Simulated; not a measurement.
# In2O3 (R-3c): Li_i (void), q = 0

Aim: the structure, spin and electronic states of Li_i (void) in In2O3 (R-3c) with charge 0. The model is a cell of 80 host atoms with 1 Li put in.

Main program and level: unnamed code; plane-wave PAW DFT, r2SCAN; relaxation and single points of a defect supercell.

### Step 1. Starting point

The cell holds 81 atoms: 32 In, 48 O and 1 Li. Cell: a = 11.607 Å, b = 11.607 Å, c = 11.607 Å, α = 56.7°, β = 56.7°, γ = 56.7°. It derives from In2O3 (space group R-3c). Nearest the centre at fractional (0.267, 0.221, 0.262): Li81 at 0.00 Å, O8 at 2.10 Å, O7 at 2.10 Å, In1 at 2.10 Å, In3 at 2.10 Å, O6 at 2.31 Å, O10 at 2.31 Å, O9 at 2.50 Å.

Known beforehand: the electronic dielectric constant, (5.22, 5.22, 4.98), and the static one, (12.14, 12.14, 15.15), computed on the host (DFPT, PBEsol, on the r2SCAN cell), and a cell off the functional's own equilibrium shifts the ionic part.

The cell's shortest repeat is 11.0 Å.

The run is spin-polarised, with the moment locked to 1 μB.

### Step 2. Geometry, r2SCAN

Each atom starts 0.05 Å or so off its site in a random direction. Forces are taken at one point at (¼, ¼, ¼). The electron count is odd, so at least one spin is unpaired; this run locks the moment at 1 μB.

q0_M1.relax/input.yaml

```yaml
crystal:
  lattice:
    - [5.50869548, 3.18044685, 9.70899349]
    - [-5.50869548, 3.18044685, 9.70899349]
    - [0.0, -6.36089361, 9.70899352]
  atoms:
    - { symbol: In, position: [0.32146711, 0.32146711, 0.32146711] }
    - { symbol: In, position: [0.42853289, 0.42853289, 0.42853289] }
    - { symbol: In, position: [0.17853289, 0.17853289, 0.17853289] }
    - { symbol: In, position: [0.07146711, 0.07146711, 0.07146711] }
    - { symbol: O, position: [0.02329444, 0.375, 0.22670556] }
    - { symbol: O, position: [0.375, 0.22670556, 0.02329444] }
    - { symbol: O, position: [0.22670556, 0.02329444, 0.375] }
    - { symbol: O, position: [0.47670556, 0.125, 0.27329444] }
    - { symbol: O, position: [0.27329444, 0.47670556, 0.125] }
    - { symbol: O, position: [0.125, 0.27329444, 0.47670556] }
    - { symbol: In, position: [0.32146711, 0.32146711, 0.82146711] }
    - { symbol: In, position: [0.42853289, 0.42853289, 0.92853289] }
    - { symbol: In, position: [0.17853289, 0.17853289, 0.67853289] }
    - { symbol: In, position: [0.07146711, 0.07146711, 0.57146711] }
    - { symbol: O, position: [0.02329444, 0.375, 0.72670556] }
    - { symbol: O, position: [0.375, 0.22670556, 0.52329444] }
    - { symbol: O, position: [0.22670556, 0.02329444, 0.875] }
    - { symbol: O, position: [0.47670556, 0.125, 0.77329444] }
    - { symbol: O, position: [0.27329444, 0.47670556, 0.625] }
    - { symbol: O, position: [0.125, 0.27329444, 0.97670556] }
    - { symbol: In, position: [0.32146711, 0.82146711, 0.32146711] }
    - { symbol: In, position: [0.42853289, 0.92853289, 0.42853289] }
    - { symbol: In, position: [0.17853289, 0.67853289, 0.17853289] }
    - { symbol: In, position: [0.07146711, 0.57146711, 0.07146711] }
    - { symbol: O, position: [0.02329444, 0.875, 0.22670556] }
    - { symbol: O, position: [0.375, 0.72670556, 0.02329444] }
    - { symbol: O, position: [0.22670556, 0.52329444, 0.375] }
    - { symbol: O, position: [0.47670556, 0.625, 0.27329444] }
    - { symbol: O, position: [0.27329444, 0.97670556, 0.125] }
    - { symbol: O, position: [0.125, 0.77329444, 0.47670556] }
    - { symbol: In, position: [0.32146711, 0.82146711, 0.82146711] }
    - { symbol: In, position: [0.42853289, 0.92853289, 0.92853289] }
    - { symbol: In, position: [0.17853289, 0.67853289, 0.67853289] }
    - { symbol: In, position: [0.07146711, 0.57146711, 0.57146711] }
    - { symbol: O, position: [0.02329444, 0.875, 0.72670556] }
    - { symbol: O, position: [0.375, 0.72670556, 0.52329444] }
    - { symbol: O, position: [0.22670556, 0.52329444, 0.875] }
    - { symbol: O, position: [0.47670556, 0.625, 0.77329444] }
    - { symbol: O, position: [0.27329444, 0.97670556, 0.625] }
    - { symbol: O, position: [0.125, 0.77329444, 0.97670556] }
    - { symbol: In, position: [0.82146711, 0.32146711, 0.32146711] }
    - { symbol: In, position: [0.92853289, 0.42853289, 0.42853289] }
    - { symbol: In, position: [0.67853289, 0.17853289, 0.17853289] }
    - { symbol: In, position: [0.57146711, 0.07146711, 0.07146711] }
    - { symbol: O, position: [0.52329444, 0.375, 0.22670556] }
    - { symbol: O, position: [0.875, 0.22670556, 0.02329444] }
    - { symbol: O, position: [0.72670556, 0.02329444, 0.375] }
    - { symbol: O, position: [0.97670556, 0.125, 0.27329444] }
    - { symbol: O, position: [0.77329444, 0.47670556, 0.125] }
    - { symbol: O, position: [0.625, 0.27329444, 0.47670556] }
    - { symbol: In, position: [0.82146711, 0.32146711, 0.82146711] }
    - { symbol: In, position: [0.92853289, 0.42853289, 0.92853289] }
    - { symbol: In, position: [0.67853289, 0.17853289, 0.67853289] }
    - { symbol: In, position: [0.57146711, 0.07146711, 0.57146711] }
    - { symbol: O, position: [0.52329444, 0.375, 0.72670556] }
    - { symbol: O, position: [0.875, 0.22670556, 0.52329444] }
    - { symbol: O, position: [0.72670556, 0.02329444, 0.875] }
    - { symbol: O, position: [0.97670556, 0.125, 0.77329444] }
    - { symbol: O, position: [0.77329444, 0.47670556, 0.625] }
    - { symbol: O, position: [0.625, 0.27329444, 0.97670556] }
    - { symbol: In, position: [0.82146711, 0.82146711, 0.32146711] }
    - { symbol: In, position: [0.92853289, 0.92853289, 0.42853289] }
    - { symbol: In, position: [0.67853289, 0.67853289, 0.17853289] }
    - { symbol: In, position: [0.57146711, 0.57146711, 0.07146711] }
    - { symbol: O, position: [0.52329444, 0.875, 0.22670556] }
    - { symbol: O, position: [0.875, 0.72670556, 0.02329444] }
    - { symbol: O, position: [0.72670556, 0.52329444, 0.375] }
    - { symbol: O, position: [0.97670556, 0.625, 0.27329444] }
    - { symbol: O, position: [0.77329444, 0.97670556, 0.125] }
    - { symbol: O, position: [0.625, 0.77329444, 0.47670556] }
    - { symbol: In, position: [0.82146711, 0.82146711, 0.82146711] }
    - { symbol: In, position: [0.92853289, 0.92853289, 0.92853289] }
    - { symbol: In, position: [0.67853289, 0.67853289, 0.67853289] }
    - { symbol: In, position: [0.57146711, 0.57146711, 0.57146711] }
    - { symbol: O, position: [0.52329444, 0.875, 0.72670556] }
    - { symbol: O, position: [0.875, 0.72670556, 0.52329444] }
    - { symbol: O, position: [0.72670556, 0.52329444, 0.875] }
    - { symbol: O, position: [0.97670556, 0.625, 0.77329444] }
    - { symbol: O, position: [0.77329444, 0.97670556, 0.625] }
    - { symbol: O, position: [0.625, 0.77329444, 0.97670556] }
    - { symbol: Li, position: [0.266581, 0.22134, 0.262079] }
  host:
    repeats: [2, 2, 2]
    atoms:
      - { symbol: In, position: [0.64293421, 0.64293421, 0.64293421] }
      - { symbol: In, position: [0.85706579, 0.85706579, 0.85706579] }
      # ... 8 more atoms of the perfect host
basis:
  ecutwfc: 500
  xc_grid: 2
hamiltonian:
  xc: r2scan
  pseudopotentials: { kind: paw, paw: { folder: soft_1 } }
kpoints:
  mp_grid: { grid: [1, 1, 1], shift: [0.25, 0.25, 0.25] }
magnetization:
  spin_polarized: true
  initial_magnetization: 1
  spin_locking: { lock_magnetization: hard }
scf:
  occupations: { method: fixed }
  max_iter: 80
output:
  forces: true
  charged_corrections:
    epsilon: [5.22, 5.22, 4.98]
    static_epsilon: [12.14, 12.14, 15.15]
    defect_position: [0.266581, 0.22134, 0.262079]
relax:
  f_tol: 0.02
  max_steps: 80
  random_displacement: { amplitude: 0.05, seed: 7769 }
checkpoint:
  write: "../q0_M1.relax.run"
  compress: false
  write_wavefunctions: true
  write_every: 100000
```

On the command line:

```console
> dft run input.yaml --threads 4 --pin off --max-ram 15073MiB --backend cpu --events-out ev --progress --plain --runs-dir out
```

Numbers of over 12 decimals in the logs are rounded to 6 here.

What it wrote:

```text
[... repeated set-up lines and file paths are left out, and long positions are rounded to six places ...]
Warning: This run holds its total moment fixed (magnetization.spin_locking.lock_magnetization: hard) and mixes its density by anderson or broyden (scf.mixing.algorithm, typed or taken by auto). [...]
Engine: dft, aarch64-unknown-linux-gnu
Pseudopotentials: kind: paw
Pseudopotential: In, paw, valence charge 13, recommended cutoff 500 eV (meta_gga), soft_1/In.paw
Pseudopotential: O, paw, valence charge 6, recommended cutoff 500 eV (meta_gga), soft_1/O.paw
Pseudopotential: Li, paw, valence charge 3, recommended cutoff 500 eV (meta_gga), soft_1/Li.paw
Functional definition: r2SCAN
  parameter k0 = 0.174
  parameter k1 = 0.065
  parameter a1 = 4.9479
  exchange = r2scan_x(k0 = k0, k1 = k1, a1 = a1)
  correlation = r2scan_c
Crystal: 81 atoms, lattice volume = 1020.616 Å³
Basis set: ecut = 500 eV, 25859 PW (Γ), exchange–correlation on 180×180×180 points (8 copies of the dense FFT grid, shifted against one another)
Bands: 435, of which v1, the nominal top of the filled ones, is band 354 counted from 1 (353 counted from 0)
Symmetry: 1 space group operations
k-points: 1
Non-local potential: In, projectors of the file, l = 0: 2, l = 1: 2, l = 2: 2, l = 3: 1
Non-local potential: O, projectors of the file, l = 0: 2, l = 1: 2, l = 2: 1
Non-local potential: Li, projectors of the file, l = 0: 3, l = 1: 2, l = 2: 1
PAW form: soft (Blöchl's): semilocal exchange-correlation on the pseudo side does not see the compensation charge
PAW frozen core: In, regenerated for the run's functional (the file was generated under x = pbe(κ = 0.804, μ = 0.219515), c = pbe(β = 0.066725))
PAW frozen core: O, regenerated for the run's functional (the file was generated under x = pbe(κ = 0.804, μ = 0.219515), c = pbe(β = 0.066725))
PAW one-centre angular grid: In, 590 points (default); XC on 160 Gauss nodes
PAW one-centre angular grid: O, 302 points (default); XC on 160 Gauss nodes
PAW one-centre angular grid: Li, 302 points (default); XC on 295 of its mesh's 2161 points in the sphere
Initial density: superposition of atomic densities (chi_scale 0.1, normalization cell, long waves kept (reshape's long-wave potential 0.18 eV rms))
Starting moments: Σ|m| = 1 μB on 81 of 81 sites
Initial wavefunctions: pseudopotential atomic-orbital guess
Functional: x = r2scan, c = r2scan; τ floored in thin density (d = 2e-4 eV/Å³)
SCF iter   1: F=—  HF=-207101.604114 eV  |F-HF|=—  |Δ(HF+E_count)|=         —  Δρ=3.72e-2 (↑3.61e-2 ↓3.72e-2)  dr2=4.05e1  dr2_τ=9.22e-1  dr2_m=4.58e-3  M=1.000 μB ∫|m|=1.016 μB  β_m=1.20  ethr=3.10e-3  ⟨swp⟩=5.0  Hψ=2558  notcnv=0  defer=158
preconditioner: auto → Resta (q_TF=auto, 2.566 Å⁻¹)  ε∞=4.0  [insulator: Δε(μ)=1.708 eV  Ē_g=17.850 eV  n_scr=294 (ndim 8)  ℏωp=30.9 eV  f_vac=0.000  ε∞_Penn≈4.0]
spin=Collinear: Resta preconditioning applied to the charge; magnetization (m = ρ↑ − ρ↓) channel mixes plain (no charge-response kernel on spin).
SCF iter   2: F=—  HF=-207098.589302 eV  |F-HF|=—  |Δ(HF+E_count)|=    3.01e0  Δρ=2.58e-2 (↑2.58e-2 ↓2.57e-2)  dr2=1.94e1  dr2_τ=1.15e-1  dr2_m=7.67e-5  M=1.000 μB ∫|m|=1.064 μB  β_m=1.20  ethr=3.10e-3  ⟨swp⟩=2.0  Hψ=951  notcnv=0  defer=156  κ⁻¹=1.0e0(r=1)
SCF iter   3: F=—  HF=-207096.407752 eV  |F-HF|=—  |Δ(HF+E_count)|=    2.18e0  Δρ=8.90e-3 (↑8.80e-3 ↓8.90e-3)  dr2=2.04e0  dr2_τ=2.82e-2  dr2_m=2.85e-4  M=1.000 μB ∫|m|=1.089 μB  β_m=1.20  ethr=2.74e-3  ⟨swp⟩=2.5  Hψ=1336  notcnv=0  defer=157  κ⁻¹=7.8e-2(r=2)
SCF iter   4: F=—  HF=-207096.212039 eV  |F-HF|=—  |Δ(HF+E_count)|=   1.96e-1  Δρ=4.27e-3 (↑4.27e-3 ↓4.27e-3)  dr2=3.89e-1  dr2_τ=8.92e-3  dr2_m=4.94e-5  M=1.000 μB ∫|m|=1.087 μB  β_m=1.20  ethr=2.89e-4  ⟨swp⟩=3.5  Hψ=1428  notcnv=0  defer=159  κ⁻¹=6.0e-3(r=3)
SCF iter   5: F=—  HF=-207096.313645 eV  |F-HF|=—  |Δ(HF+E_count)|=   1.02e-1  Δρ=1.15e-3 (↑1.15e-3 ↓1.04e-3)  dr2=4.34e-2  dr2_τ=4.30e-4  dr2_m=1.12e-4  M=1.000 μB ∫|m|=1.081 μB  β_m=1.20  ethr=5.50e-5  ⟨swp⟩=2.5  Hψ=1171  notcnv=0  defer=159  κ⁻¹=2.7e-4(r=4)
SCF iter   6: F=—  HF=-207096.325720 eV  |F-HF|=—  |Δ(HF+E_count)|=   1.21e-2  Δρ=6.99e-4 (↑5.90e-4 ↓6.99e-4)  dr2=1.01e-2  dr2_τ=1.29e-4  dr2_m=1.17e-4  M=1.000 μB ∫|m|=1.087 μB  β_m=1.20  ethr=6.13e-6  ⟨swp⟩=2.0  Hψ=1011  notcnv=0  defer=159  κ⁻¹=1.9e-4(r=5)
SCF iter   7: F=—  HF=-207096.326686 eV  |F-HF|=—  |Δ(HF+E_count)|=   9.66e-4  Δρ=2.66e-4 (↑2.65e-4 ↓2.66e-4)  dr2=2.07e-3  dr2_τ=2.78e-5  dr2_m=5.23e-6  M=1.000 μB ∫|m|=1.085 μB  β_m=1.20  ethr=1.42e-6  ⟨swp⟩=2.0  Hψ=1331  notcnv=0  defer=159  κ⁻¹=3.7e-5(r=6)
SCF iter   8: F=—  HF=-207096.328028 eV  |F-HF|=—  |Δ(HF+E_count)|=   1.34e-3  Δρ=1.06e-4 (↑1.06e-4 ↓9.21e-5)  dr2=3.29e-4  dr2_τ=6.65e-6  dr2_m=5.41e-6  M=1.000 μB ∫|m|=1.084 μB  β_m=1.20  ethr=2.93e-7  ⟨swp⟩=2.0  Hψ=1402  notcnv=0  defer=155  κ⁻¹=1.2e-5(r=7)
SCF iter   9: F=—  HF=-207096.328268 eV  |F-HF|=—  |Δ(HF+E_count)|=   2.40e-4  Δρ=4.57e-5 (↑4.44e-5 ↓4.57e-5)  dr2=5.00e-5  dr2_τ=1.36e-6  dr2_m=1.55e-7  M=1.000 μB ∫|m|=1.084 μB  β_m=1.20  ethr=4.66e-8  ⟨swp⟩=2.0  Hψ=1320  notcnv=0  defer=159  κ⁻¹=1.4e-6(r=8)
SCF iter  10: F=—  HF=-207096.328272 eV  |F-HF|=—  |Δ(HF+E_count)|=   4.03e-6  Δρ=2.17e-5 (↑2.17e-5 ↓2.11e-5)  dr2=1.07e-5  dr2_τ=2.75e-7  dr2_m=4.67e-8  M=1.000 μB ∫|m|=1.084 μB  β_m=1.20  ethr=1.41e-9  ⟨swp⟩=3.0  Hψ=2291  notcnv=0  κ⁻¹=5.3e-7(r=8)
SCF iter  11: F=-207096.328261 eV  HF=-207096.328260 eV  |F-HF|=1.38e-6  |Δ(HF+E_count)|=   1.20e-5  Δρ=9.43e-6 (↑9.42e-6 ↓9.43e-6)  dr2=2.55e-6  dr2_τ=3.93e-8  dr2_m=7.86e-9  M=1.000 μB ∫|m|=1.084 μB  ethr=1.41e-9  ⟨swp⟩=3.0  Hψ=2194  notcnv=0
SCF 1 converged in 11 iterations: F = -207096.328261 eV  dr2 = 2.55e-6
  greatest PAW one-centre occupation: 0.999 electrons in one spin orbital (limit 2), on the Li atom at site 80 (counted from 0), in its partial waves of l = 0
relax step   1: F+E_penalty+E_count = -207096.32826149 eV  Δ(F+E_penalty+E_count) = +0.000e0 eV  max|allowed force component| = 5.615e0 eV/Å  Δτ_max = 0.0000 Å  (11 SCF iters, dr2 threshold 1.00e-5 eV, accepted)
[... the SCF cycles and remarks between the steps are left out from here to the last step ...]
relax step   2: F+E_penalty+E_count = -207098.78661284 eV  Δ(F+E_penalty+E_count) = -2.458e0 eV  max|allowed force component| = 1.281e0 eV/Å  Δτ_max = 0.1956 Å  (9 SCF iters, dr2 threshold 1.00e-4 eV, accepted)
relax step   3: F+E_penalty+E_count = -207099.18505989 eV  Δ(F+E_penalty+E_count) = -3.984e-1 eV  max|allowed force component| = 5.112e-1 eV/Å  Δτ_max = 0.1012 Å  (8 SCF iters, dr2 threshold 1.00e-4 eV, accepted)
relax step   4: F+E_penalty+E_count = -207099.26952406 eV  Δ(F+E_penalty+E_count) = -8.446e-2 eV  max|allowed force component| = 7.432e-2 eV/Å  Δτ_max = 0.0636 Å  (8 SCF iters, dr2 threshold 1.63e-5 eV, accepted)
relax step   5: F+E_penalty+E_count = -207099.27455758 eV  Δ(F+E_penalty+E_count) = -5.034e-3 eV  max|allowed force component| = 4.689e-2 eV/Å  Δτ_max = 0.1063 Å  (10 SCF iters, accepted)
SCF iter   1: F=—  HF=-207099.273001 eV  |F-HF|=—  |Δ(HF+E_count)|=         —  Δρ=1.44e-4 (↑1.40e-4 ↓1.44e-4)  dr2=6.30e-4  dr2_τ=7.58e-4  dr2_m=3.79e-7  M=1.000 μB ∫|m|=1.083 μB  β_m=1.20  ethr=6.19e-7  ⟨swp⟩=4.0  Hψ=1945  notcnv=0  defer=159
SCF iter   2: F=—  HF=-207099.273435 eV  |F-HF|=—  |Δ(HF+E_count)|=   4.34e-4  Δρ=8.80e-5 (↑8.80e-5 ↓8.80e-5)  dr2=2.24e-4  dr2_τ=2.95e-6  dr2_m=1.16e-8  M=1.000 μB ∫|m|=1.084 μB  β_m=1.20  ethr=8.91e-8  ⟨swp⟩=2.0  Hψ=1641  notcnv=0  defer=148  κ⁻¹=1.0e0(r=1)
SCF iter   3: F=—  HF=-207099.273426 eV  |F-HF|=—  |Δ(HF+E_count)|=   8.94e-6  Δρ=5.13e-5 (↑5.12e-5 ↓5.13e-5)  dr2=8.40e-5  dr2_τ=1.04e-6  dr2_m=2.96e-9  M=1.000 μB ∫|m|=1.083 μB  β_m=1.20  ethr=3.17e-8  ⟨swp⟩=2.0  Hψ=1129  notcnv=0  defer=146  κ⁻¹=4.0e-2(r=2)
SCF iter   4: F=—  HF=-207099.274985 eV  |F-HF|=—  |Δ(HF+E_count)|=   1.56e-3  Δρ=1.55e-5 (↑1.52e-5 ↓1.55e-5)  dr2=1.30e-5  dr2_τ=7.46e-8  dr2_m=4.27e-9  M=1.000 μB ∫|m|=1.083 μB  β_m=1.20  ethr=1.19e-8  ⟨swp⟩=2.0  Hψ=1428  notcnv=0  defer=146  κ⁻¹=2.0e-3(r=3)
SCF iter   5: F=—  HF=-207099.274986 eV  |F-HF|=—  |Δ(HF+E_count)|=   9.69e-7  Δρ=8.16e-6 (↑8.16e-6 ↓7.99e-6)  dr2=3.78e-6  dr2_τ=1.51e-8  dr2_m=3.48e-9  M=1.000 μB ∫|m|=1.083 μB  β_m=1.20  ethr=1.83e-9  ⟨swp⟩=2.0  Hψ=1414  notcnv=0  defer=146  κ⁻¹=7.7e-4(r=4)
SCF iter   6: F=—  HF=-207099.274986 eV  |F-HF|=—  |Δ(HF+E_count)|=   5.68e-7  Δρ=3.01e-6 (↑2.91e-6 ↓3.01e-6)  dr2=3.58e-7  dr2_τ=5.16e-9  dr2_m=2.17e-9  M=1.000 μB ∫|m|=1.083 μB  β_m=1.20  ethr=5.35e-10  ⟨swp⟩=2.0  Hψ=1424  notcnv=0  defer=146  κ⁻¹=2.4e-4(r=5)
SCF iter   7: F=-207099.274986 eV  HF=-207099.274986 eV  |F-HF|=1.09e-7  |Δ(HF+E_count)|=   3.99e-8  Δρ=1.81e-6 (↑1.81e-6 ↓1.75e-6)  dr2=7.66e-8  dr2_τ=1.65e-9  dr2_m=3.54e-10  M=1.000 μB ∫|m|=1.083 μB  ethr=1.41e-11  ⟨swp⟩=3.0  Hψ=2292  notcnv=0
SCF 6 converged in 7 iterations: F = -207099.274986 eV  dr2 = 7.66e-8
relax step   6: F+E_penalty+E_count = -207099.27498603 eV  Δ(F+E_penalty+E_count) = -4.284e-4 eV  max|allowed force component| = 9.689e-3 eV/Å  Δτ_max = 0.0119 Å  (7 SCF iters, accepted)
NSCF: frozen V_eff on 1 k-points
the band table was solved once a step of the walk had ended and its energy, with any forces and stress, was formed, with the checks that follow a solve (3351 applications of the Hamiltonian). They found nothing against the state; [...]
iter 1 solved again at ethr=1.09e-11 eV; its pass at ethr=3.10e-3 eV (dr2=7.67e-8 eV) is discarded
SCF iter   1: F=—  HF=-207099.274986 eV  |F-HF|=—  |Δ(HF+E_count)|=         —  Δρ=1.81e-6 (↑1.81e-6 ↓1.75e-6)  dr2=7.66e-8  dr2_τ=1.65e-9  dr2_m=3.54e-10  M=1.000 μB ∫|m|=1.083 μB  β_m=1.20  ethr=1.09e-11  ⟨swp⟩=1.0  Hψ=2420  notcnv=0
SCF iter   2: F=-207099.274986 eV  HF=-207099.274986 eV  |F-HF|=5.82e-8  |Δ(HF+E_count)|=   5.82e-8  Δρ=1.36e-6 (↑1.35e-6 ↓1.36e-6)  dr2=4.75e-8  dr2_τ=9.17e-10  dr2_m=1.20e-11  M=1.000 μB ∫|m|=1.083 μB  ethr=1.08e-11  ⟨swp⟩=2.0  Hψ=1585  notcnv=0
SCF 7 converged in 2 iterations: F = -207099.274986 eV  dr2 = 4.75e-8
NSCF: frozen V_eff on 1 k-points
the band table was solved once a step of the walk had ended and its energy, with any forces and stress, was formed, with the checks that follow a solve (2402 applications of the Hamiltonian). They found nothing against the state; [...]
SCF converged after 2 iterations
Stability not checked: this state was not tested for a lower state beside it, because the mixer in use, unlike msr1, does not test its closes by its own steps (another_mixer; see scf.mixing.algorithm and scf.lower_state_search)
Magnetization: 1.0000 μB (354.0000 up, 353.0000 down)
Absolute magnetization: 1.0523 μB (∫|ρ↑−ρ↓|, with the PAW one-centre terms)
Spin contamination: 0.0001 ħ² per cell (⟨S²⟩ above its minimum at these occupations)
Per-site moments (μB) at R_I (Å): [(0.00398563, 0.889019), (0.00434288, 0.867073), (0.00398565, 0.889026), [... 78 left out ...]
Free energy (F): -207099.274986 eV
Harris-Foulkes:  -207099.274986 eV  (|F-HF|=5.82e-8)
Internal energy: -207099.274986 eV  (E = F + TS)
E sigma→0 (E₀):  -207099.274986 eV
Fermi energy:    10.751182 (↑ 10.751182, ↓ 8.522141) eV
--- Per-component energies (eV) ---
  E_band       = -235.954451
  E_kinetic    = 15232.601454
  E_local      = -45013.436445  (includes V_loc(G=0)·N_el)
  E_nonlocal   = 13040.141483
  E_hartree    = 17730.260313
  E_xc         = -7579.968348
  E_vxc        = -7871.680475  (∫ρ·V_xc dr)
  E_paw        = -143637.034078  (= ΣΔE_a)
  E_vpaw       = -11591.346031  (= ΣTr[D̂ρ^β])
  E_aug_tail   = 0.009280  (compensation charges beyond the density's cutoff)
  E_vtau       = 507.235691  (kinetic-family band-sum trace: ∫τ·v_τ [+ j·A + Jᵃ·Aᵃ] dr)
  E_ewald      = -56901.213058
  E_core_change = 29.364413  (= ΣΔE_core)
  E_smearing   = -0.000000  (= −TS)
  E_closure    = -0.000000  (closes the sum)
  Σ components = -207099.274986   (vs F -207099.274986, Δ=0.00e0)
--- Forces (eV/Å), atoms counted from 1 ---
  atom   1  In     0.00032994     0.00070748     0.00966827
  atom   2  In     0.00019050     0.00040623     0.00123307
  atom   3  In     0.00051163    -0.00024123    -0.00826055
  [... 1 atom left out ...]
  atom   5  O      0.00012530     0.00127477    -0.00025421
  atom   6  O      0.00143604     0.00102263    -0.00057528
  atom   7  O      0.00001257    -0.00061726    -0.00051847
  atom   8  O      0.00186943    -0.00047568     0.00067203
  atom   9  O      0.00080328    -0.00000624    -0.00071313
  atom  10  O     -0.00082262     0.00005184     0.00094893
  [... 11 atoms left out ...]
  atom  22  In     0.00277434    -0.00128309    -0.00089627
  [... 58 atoms left out ...]
  atom  81  Li    -0.00176523     0.00040678    -0.00092429
  max |Σ_I F_I| component: 2.54e-4 eV/Å
--- Band table (eV) ---
  k-point 0 ↑: bands = ["-36.2821", "-9.9195", "-9.6401", "-9.6129", [... 427 left out ...] "19.9485", "19.9486", "20.0686", "20.0687"]
  k-point 0 ↓: bands = ["-36.2790", "-9.9042", "-9.6248", "-9.5980", [... 427 left out ...] "19.9800", "19.9800", "20.1012", "20.1013"]
--- Relaxed structure (6 steps of the walk, 6 accepted, 0 SCFs on fresh bases) ---
  F+E_penalty+E_count = -207099.27498603 eV   max|allowed force component| = 9.689e-3 eV/Å
  atoms:
    - { symbol: In, position: [0.332610, 0.331327, 0.332573] }
    - { symbol: In, position: [0.434879, 0.433428, 0.434750] }
    - { symbol: In, position: [0.167936, 0.166652, 0.167902] }
    [... 1 atom left out ...]
    - { symbol: O, position: [0.036681, 0.362849, 0.226448] }
    - { symbol: O, position: [0.364294, 0.225042, 0.036714] }
    - { symbol: O, position: [0.226568, 0.035347, 0.364139] }
    - { symbol: O, position: [0.463852, 0.135001, 0.274077] }
    - { symbol: O, position: [0.274220, 0.462561, 0.136266] }
    - { symbol: O, position: [0.136456, 0.272661, 0.463865] }
    [... 11 atoms left out ...]
    - { symbol: In, position: [0.430923, 0.929309, 0.427022] }
    [... 58 atoms left out ...]
    - { symbol: Li, position: [0.251073, 0.248014, 0.250420] }
```

Elapsed: 11 min, on 4 threads of Arm Neoverse V1, shared host; peak memory 6.7 GiB; 45 min of CPU time.

(Part 1 of 2 ends here.)

[Logs are printed without paths, hosts, clocks, repeated set-up lines and the standing remarks that a program may print on its own settings, such as how far it seeks lower states.]

[Hosts, paths, dates, database ids (printed as entryN), source tags and the programs' standing remarks are cut or masked in the printed files.]

[A defect's name tells the site on which it was built; relaxed atoms can leave that site.]

[For some hosts the program warned that the k-mesh of the response run may be too coarse for force constants and the static dielectric constant; such warnings are not shown here.]
